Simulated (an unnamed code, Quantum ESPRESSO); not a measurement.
# Simulated XPS, UPS and emission spectra of ZnInGaO4, part 6 of 7

Wanted: projected DOS of ZnInGaO4, weighted into photoemission and X-ray emission spectra, at several levels of theory.

The unnamed code and Quantum ESPRESSO 7.5; DFT, PBE, plane-wave PAW, default files, scalar-relativistic (the session's first sound run).

So far. Step 4 (With LDA): At this level the gap is 0.98 eV on the path. Step 5 (The same cell in Quantum ESPRESSO): At this level the gap is 1.08 eV on the k-mesh of the self-consistent run, which can miss the band edges.

## Step 8: Quantum ESPRESSO: bands

Level of this step: DFT, PBE, plane waves, ultrasoft GBRV pseudopotentials, scalar-relativistic (Quantum ESPRESSO).

The bands are solved at chosen points on the fixed potential.

File bands.in:

```
&control
  calculation = 'bands'
  prefix = 'pes'
  outdir = './tmp'
  pseudo_dir = './pp'
  verbosity = 'high'
/
&system
  ibrav = 0
  nat = 7
  ntyp = 4
  ecutwfc = 40.0
  ecutrho = 200.0
  occupations = 'smearing'
  nbnd = 56
  smearing = 'fd'
  degauss = 0.00147
/
&electrons
  conv_thr = 7e-09
  mixing_beta = 0.5
  electron_maxstep = 120
  diago_full_acc = .true.
/
ATOMIC_SPECIES
In 114.8180 in_pbe_v1.4.uspp.F.UPF
Ga 69.7230 ga_pbe_v1.4.uspp.F.UPF
Zn 65.3800 zn_pbe_v1.uspp.F.UPF
O 15.9990 o_pbe_v1.2.uspp.F.UPF
CELL_PARAMETERS angstrom
 1.680326868 0.970137169 8.713405462
 -1.680326868 0.970137169 8.713405462
 0.000000000 -1.940274339 8.713405462
ATOMIC_POSITIONS crystal
In 0.002768000 0.002768000 0.002768000
Ga 0.787034000 0.787034000 0.787034000
Zn 0.218382000 0.218382000 0.218382000
O 0.863599000 0.863599000 0.863599000
O 0.121717000 0.121717000 0.121717000
O 0.711358000 0.711358000 0.711358000
O 0.295143000 0.295143000 0.295143000
K_POINTS crystal
87
 0.00000000 0.00000000 0.00000000 1
 0.04166667 0.04166667 0.04166667 1
 0.08333333 0.08333333 0.08333333 1
 0.12500000 0.12500000 0.12500000 1
 0.16666667 0.16666667 0.16666667 1
 0.20833333 0.20833333 0.20833333 1
 ! [... 79 more points ...]
 0.04166667 0.00000000 0.04166667 1
 0.00000000 0.00000000 0.00000000 1
```

Command:

```sh
$ OMP_NUM_THREADS=1 mpirun -n 4 pw.x -nk 4 -in bands.in > bands.out
```

Numbers of over 12 decimals in the logs are rounded to 6 here.

The program printed:

```text
[banner, memory and clock lines left out]
Program PWSCF v.7.5 starts

          URL

     Atomic positions and unit cell read from directory:
     ./tmp/pes.save/

     Message from routine setup:
     using ibrav=0 with symmetry is DISCOURAGED, use correct ibrav instead

     G-vector sticks info

     bravais-lattice index     =            0
     lattice parameter (alat)  =      16.8692  a.u.
     unit-cell volume          =     575.1256 (a.u.)^3
     number of atoms/cell      =            7
     number of atomic types    =            4
     number of electrons       =        76.00
     number of Kohn-Sham states=           56
     kinetic-energy cutoff     =      40.0000  Ry
     charge density cutoff     =     200.0000  Ry
     Exchange-correlation= SLA  PW   PBE  PBE
                           (   1   4   3   4   0   0   0)

     celldm(1)=  16.869243  celldm(2)=   0.000000  celldm(3)=   0.000000
     celldm(4)=   0.000000  celldm(5)=   0.000000  celldm(6)=   0.000000

     crystal axes: (cart. coord. in units of alat)
               a(1) = (   0.188234   0.108677   0.976093 )
               a(2) = (  -0.188234   0.108677   0.976093 )
               a(3) = (   0.000000  -0.217353   0.976093 )

     reciprocal axes: (cart. coord. in units 2 pi/alat)
               b(1) = (  2.656275  1.533601  0.341498 )
               b(2) = ( -2.656275  1.533601  0.341498 )
               b(3) = (  0.000000 -3.067202  0.341498 )

     PseudoPot. # 1 for In read from file:
     ./pp/in_pbe_v1.4.uspp.F.UPF
     Pseudo is Ultrasoft + core correction, Zval = 13.0
     Generated by new atomic code, or converted to UPF format
     Using radial grid of  889 points,  6 beta functions with:
                l(1) =   0
                l(2) =   0
                l(3) =   1
                l(4) =   1
                l(5) =   2
                l(6) =   2
     Q(r) pseudized with  6 coefficients,  rinner =    1.400   1.400   1.400
                                                       1.400   1.400

     PseudoPot. # 2 for Ga read from file:
     ./pp/ga_pbe_v1.4.uspp.F.UPF
     Pseudo is Ultrasoft + core correction, Zval = 19.0
     Generated by new atomic code, or converted to UPF format
     Using radial grid of  871 points,  6 beta functions with:
                l(1) =   0
                l(2) =   0
                l(3) =   1
                l(4) =   1
                l(5) =   2
                l(6) =   2
     Q(r) pseudized with  8 coefficients,  rinner =    1.250   1.250   1.250
                                                       1.250   1.250

     PseudoPot. # 3 for Zn read from file:
     ./pp/zn_pbe_v1.uspp.F.UPF
     Pseudo is Ultrasoft, Zval = 20.0
     Generated by new atomic code, or converted to UPF format
     Using radial grid of  943 points,  6 beta functions with:
                l(1) =   0
                l(2) =   0
                l(3) =   1
                l(4) =   1
                l(5) =   2
                l(6) =   2
     Q(r) pseudized with  8 coefficients,  rinner =    1.100   1.100   1.100
                                                       1.100   1.100

     PseudoPot. # 4 for O  read from file:
     ./pp/o_pbe_v1.2.uspp.F.UPF
     Pseudo is Ultrasoft + core correction, Zval =  6.0
     Generated by new atomic code, or converted to UPF format
     Using radial grid of  737 points,  5 beta functions with:
                l(1) =   0
                l(2) =   0
                l(3) =   1
                l(4) =   1
                l(5) =   2
     Q(r) pseudized with  8 coefficients,  rinner =    0.900   0.900   0.900
                                                       0.900   0.900

     atomic species   valence    mass     pseudopotential
     In               13.00   114.81800     In( 1.00)
     Ga               19.00    69.72300     Ga( 1.00)
     Zn               20.00    65.38000     Zn( 1.00)
     O                 6.00    15.99900     O ( 1.00)

      6 Sym. Ops. (no inversion) found

                                    s                        frac. trans.

      isym =  1     identity

 cryst.   s( 1) = (     1          0          0      )
                  (     0          1          0      )
                  (     0          0          1      )

 cart.    s( 1) = (  1.0000000  0.0000000 -0.0000000 )
                  ( -0.0000000  1.0000000  0.0000000 )
                  ( -0.0000000 -0.0000000  1.0000000 )

      isym =  2     120 deg rotation - cryst. axis [0,0,1]

 cryst.   s( 2) = (     0          1          0      )
                  (     0          0          1      )
                  (     1          0          0      )

 cart.    s( 2) = ( -0.5000000 -0.8660254 -0.0000000 )
                  (  0.8660254 -0.5000000 -0.0000000 )
                  ( -0.0000000  0.0000000  1.0000000 )

      isym =  3     120 deg rotation - cryst. axis [0,0,-1]

 cryst.   s( 3) = (     0          0          1      )
                  (     1          0          0      )
                  (     0          1          0      )

 cart.    s( 3) = ( -0.5000000  0.8660254  0.0000000 )
                  ( -0.8660254 -0.5000000 -0.0000000 )
                  (  0.0000000  0.0000000  1.0000000 )

      isym =  4     inv. 180 deg rotation - cart. axis [1,0,0]

 cryst.   s( 4) = (     0          1          0      )
                  (     1          0          0      )
                  (     0          0          1      )

 cart.    s( 4) = ( -1.0000000  0.0000000 -0.0000000 )
                  (  0.0000000  1.0000000  0.0000000 )
                  (  0.0000000 -0.0000000  1.0000000 )

      isym =  5     inv. 180 deg rotation - cryst. axis [0,1,0]

 cryst.   s( 5) = (     1          0          0      )
                  (     0          0          1      )
                  (     0          1          0      )

 cart.    s( 5) = (  0.5000000  0.8660254  0.0000000 )
                  (  0.8660254 -0.5000000 -0.0000000 )
                  ( -0.0000000  0.0000000  1.0000000 )

      isym =  6     inv. 180 deg rotation - cryst. axis [1,1,0]

 cryst.   s( 6) = (     0          0          1      )
                  (     0          1          0      )
                  (     1          0          0      )

 cart.    s( 6) = (  0.5000000 -0.8660254 -0.0000000 )
                  ( -0.8660254 -0.5000000 -0.0000000 )
                  (  0.0000000  0.0000000  1.0000000 )

   Cartesian axes

     site n.     atom                  positions (alat units)
         1        In     tau(   1) = (  -0.0000000  -0.0000000   0.0081055  )
         2        Ga     tau(   2) = (  -0.0000000  -0.0000000   2.3046551  )
         3        Zn     tau(   3) = (   0.0000000  -0.0000000   0.6394834  )
[...]
k(   80) = (   0.2916667   0.0000000   0.2916667), wk =   0.0229885
        k(   81) = (   0.2500000   0.0000000   0.2500000), wk =   0.0229885
        k(   82) = (   0.2083333   0.0000000   0.2083333), wk =   0.0229885
        k(   83) = (   0.1666667   0.0000000   0.1666667), wk =   0.0229885
        k(   84) = (   0.1250000   0.0000000   0.1250000), wk =   0.0229885
        k(   85) = (   0.0833333   0.0000000   0.0833333), wk =   0.0229885
        k(   86) = (   0.0416667   0.0000000   0.0416667), wk =   0.0229885
        k(   87) = (   0.0000000   0.0000000   0.0000000), wk =   0.0229885

     Dense  grid:    27489 G-vectors     FFT dimensions: (  75,  75,  75)

     Smooth grid:    19693 G-vectors     FFT dimensions: (  72,  72,  72)

     Check: negative core charge=   -0.000002

     The potential is recalculated from file :
     ./tmp/pes.save/charge-density

     Starting wfcs are   50 randomized atomic wfcs +    6 random wfcs

     Band Structure Calculation
     Davidson diagonalization with overlap

     Computing kpt #:     1  of    22 on this pool

     Computing kpt #:     2  of    22 on this pool

     Computing kpt #:     3  of    22 on this pool

     Computing kpt #:     4  of    22 on this pool

     Computing kpt #:     5  of    22 on this pool

     Computing kpt #:     6  of    22 on this pool

     Computing kpt #:     7  of    22 on this pool

     Computing kpt #:     8  of    22 on this pool

     Computing kpt #:     9  of    22 on this pool

     Computing kpt #:    10  of    22 on this pool

     Computing kpt #:    11  of    22 on this pool

     Computing kpt #:    12  of    22 on this pool

     Computing kpt #:    13  of    22 on this pool

     Computing kpt #:    14  of    22 on this pool

     Computing kpt #:    15  of    22 on this pool

     Computing kpt #:    16  of    22 on this pool

     Computing kpt #:    17  of    22 on this pool

     Computing kpt #:    18  of    22 on this pool

     Computing kpt #:    19  of    22 on this pool

     Computing kpt #:    20  of    22 on this pool

     Computing kpt #:    21  of    22 on this pool

     Computing kpt #:    22  of    22 on this pool

     ethr =  9.21E-12,  avg # of iterations = 46.1

     End of band structure calculation

          k = 0.0000 0.0000 0.0000 (  2433 PWs)   bands (ev):

  -114.3032 -84.0340 -84.0340 -83.9425 -68.5023 -68.5023 -68.4948  -9.8403
    -8.9496  -8.3661  -7.9771  -4.7389  -4.7389  -4.3743  -4.3743  -4.1295
    -4.1235  -4.1235  -3.8346  -3.8100  -3.8100   3.6120   3.6467   3.6467
     3.7171   4.6253   4.6253   5.0754   6.1832   6.1832   6.3903   7.2628
     7.2628   7.8387   7.8387   8.0615   8.5875   8.5875   9.6720  12.7941
    13.4645  14.3459  18.6851  18.6851  19.0520  20.6142  20.6142  20.9465
    21.7984  21.7984  23.3057  24.9391  25.0151  25.0151  25.3925  26.3483

          k =-0.0000 0.0000 0.0427 (  2436 PWs)   bands (ev):

  -114.3032 -84.0340 -84.0340 -83.9426 -68.5023 -68.5023 -68.4948  -9.8400
    -8.9508  -8.3654  -7.9768  -4.7389  -4.7389  -4.3743  -4.3743  -4.1303
    -4.1235  -4.1235  -3.8340  -3.8100  -3.8100   3.5943   3.6467   3.6467
     3.7365   4.6253   4.6253   5.0738   6.1829   6.1829   6.3947   7.2635
     7.2635   7.8383   7.8383   8.0452   8.5874   8.5874   9.6917  12.7714
    13.4756  14.3508  18.6853  18.6853  19.0478  20.6116  20.6116  20.9410
    21.8021  21.8021  23.3247  24.9249  25.0165  25.0165  25.4083  26.3488

          k = 0.0000-0.0000 0.0854 (  2448 PWs)   bands (ev):

  -114.3032 -84.0341 -84.0341 -83.9428 -68.5023 -68.5023 -68.4948  -9.8391
    -8.9542  -8.3633  -7.9760  -4.7389  -4.7389  -4.3744  -4.3744  -4.1327
[...]
k = 0.0000 0.0000 0.1281 (  2463 PWs)   bands (ev):

[...]
k =-0.0000 0.0000 0.1707 (  2460 PWs)   bands (ev):

[...]
k = 0.0000 0.0000 0.2134 (  2457 PWs)   bands (ev):

[...]
k = 0.0000 0.0000 0.2561 (  2451 PWs)   bands (ev):

[...]
k =-0.0000-0.0000 0.2988 (  2463 PWs)   bands (ev):

[...]
k = 0.0000-0.0000 0.3415 (  2451 PWs)   bands (ev):

[...]
k = 0.0000-0.0000 0.3842 (  2454 PWs)   bands (ev):

[...]
k = 0.0000-0.0000 0.4269 (  2454 PWs)   bands (ev):

[...]
k = 0.0000 0.0000 0.4696 (  2458 PWs)   bands (ev):

[...]
k = 0.0000 0.0000 0.5122 (  2464 PWs)   bands (ev):

[...]
k = 0.1439 0.0000 0.5122 (  2460 PWs)   bands (ev):

[...]
k = 0.2878 0.0000 0.5122 (  2474 PWs)   bands (ev):

[...]
k = 0.4317 0.0000 0.5122 (  2478 PWs)   bands (ev):

[...]
k = 0.5756 0.0000 0.5122 (  2478 PWs)   bands (ev):

[...]
k = 0.7196 0.0000 0.5122 (  2462 PWs)   bands (ev):

[...]
k = 0.8635 0.0000 0.5122 (  2454 PWs)   bands (ev):

[...]
k = 1.0074 0.0000 0.5122 (  2458 PWs)   bands (ev):

[...]
k = 1.1513 0.0000 0.5122 (  2456 PWs)   bands (ev):

[...]
k = 1.2952 0.0000 0.5122 (  2454 PWs)   bands (ev):

[...]
k = 1.4391 0.0000 0.5122 (  2450 PWs)   bands (ev):

[...]
k = 1.7928-0.0380 0.1707 (  2440 PWs)   bands (ev):

[...]
k = 0.4427 0.2556 0.0569 (  2464 PWs)   bands (ev):

[...]
k = 0.3320 0.1917 0.0427 (  2462 PWs)   bands (ev):

[...]
k = 0.2214 0.1278 0.0285 (  2464 PWs)   bands (ev):

[...]
k = 0.1107 0.0639 0.0142 (  2445 PWs)   bands (ev):

[...]
k = 0.0000 0.0000 0.0000 (  2433 PWs)   bands (ev):

[...]
k = 0.1494 0.0000 0.0000 (  2449 PWs)   bands (ev):

[...]
k = 0.2988 0.0000-0.0000 (  2465 PWs)   bands (ev):

[...]
k = 0.4482 0.0000 0.0000 (  2465 PWs)   bands (ev):

[...]
k = 0.5976-0.0000 0.0000 (  2469 PWs)   bands (ev):

[...]
k = 0.7470 0.0000-0.0000 (  2471 PWs)   bands (ev):

[...]
k = 0.8964 0.0000 0.0000 (  2465 PWs)   bands (ev):

[...]
k = 1.0458 0.0000-0.0000 (  2456 PWs)   bands (ev):

  -114.3031 -84.0342 -84.0342 -83.9428 -68.5031 -68.5026 -68.4947  -9.3141
    -8.5644  -8.3142  -8.1166  -4.6042  -4.4943  -4.4381  -4.3900  -4.0933
    -3.9489  -3.9198  -3.8316  -3.7255  -3.2878   2.5073   3.6257   3.7040
     3.9523   4.2498   4.3940   4.6020   4.8932   5.1693   5.6134   5.9893
     6.7850   6.9174   7.3255   7.6706   7.9210   8.2400  13.4177  14.1975
    15.0591  16.4854  17.1348  17.3260  18.4294  19.6838  20.0170  20.3401
    20.8909  21.4749  22.6211  22.8756  24.2286  25.3011  26.4238  27.0909

          k = 1.1952-0.0000-0.0000 (  2446 PWs)   bands (ev):

  -114.3031 -84.0342 -84.0341 -83.9428 -68.5032 -68.5027 -68.4947  -9.2178
[... further rows ...]
```

Numbers from this step:

| Item | Value |
| --- | --- |
| gap on the path | 1.085 eV |
| least direct gap on the path | 1.085 eV |
| valence top on path | 3.00e-4 eV |

Electronic bands along the path, in eV, zero at the valence-band maximum; v1 is the highest filled band, c1 the lowest empty one:

```csv
point,v4,v3,v2,v1,c1,c2,c3,c4
Γ,-0.75,-0.53,0.00,0.00,1.08,4.21,4.88,5.76
halfway,-0.76,-0.76,0.00,0.00,1.63,3.64,5.06,5.90
T,-0.77,-0.77,0.00,0.00,2.46,2.83,5.14,6.03
halfway,-1.26,-0.65,-0.61,-0.27,4.40,4.70,6.19,8.00
H2,-1.49,-1.28,-0.68,-0.35,6.14,7.27,7.97,8.13
jump to H0,-1.49,-1.28,-0.68,-0.35,6.14,7.27,7.97,8.13
halfway,-1.49,-0.89,-0.83,-0.23,5.72,6.48,7.22,7.68
L,-1.09,-1.06,-0.51,-0.26,5.11,5.75,6.49,7.16
halfway,-0.80,-0.76,-0.45,-0.38,3.65,4.95,5.79,7.36
Γ,-0.75,-0.53,0.00,0.00,1.08,4.21,4.88,5.76
halfway,-1.25,-0.78,-0.61,-0.34,4.22,5.30,6.15,7.77
S0,-1.49,-1.27,-0.68,-0.35,6.14,7.28,7.99,8.14
jump to S2,-1.49,-1.27,-0.68,-0.35,6.14,7.28,7.99,8.14
halfway,-1.30,-1.16,-0.81,-0.43,5.71,6.31,7.07,7.78
F,-1.24,-1.07,-0.78,-0.44,5.21,5.62,6.49,7.25
halfway,-0.82,-0.71,-0.44,-0.35,3.64,4.80,5.94,7.45
Γ,-0.75,-0.53,0.00,0.00,1.08,4.21,4.88,5.76
```

The path shows a direct gap of 1.08 eV (valence top at Γ, conduction bottom at Γ).

## Step 9: The programs side by side

Same cell, functional and SCF mesh; potentials, basis and cutoffs are each program's own. Levels count from each run's own zero.

```csv
quantity,unnamed code,QE
gap on the path (eV),1.07,1.08
```

[end of part 6 of 7]

[Logs are printed without paths, hosts, clocks, repeated set-up lines and the standing remarks that a program may print on its own settings, such as how far it seeks lower states.]

[Hosts, paths, dates, database ids (printed as entryN), source tags and the programs' standing remarks are cut or masked in the printed files.]

[Maps of the electrostatic potential energy from the unnamed code leave out the sawtooth potential of an applied field or a dipole correction, so their vacuum need not be flat; work functions include it.]

[Peak lists hold at most the 14 tallest peaks of each spectrum; further lines can be left out.]
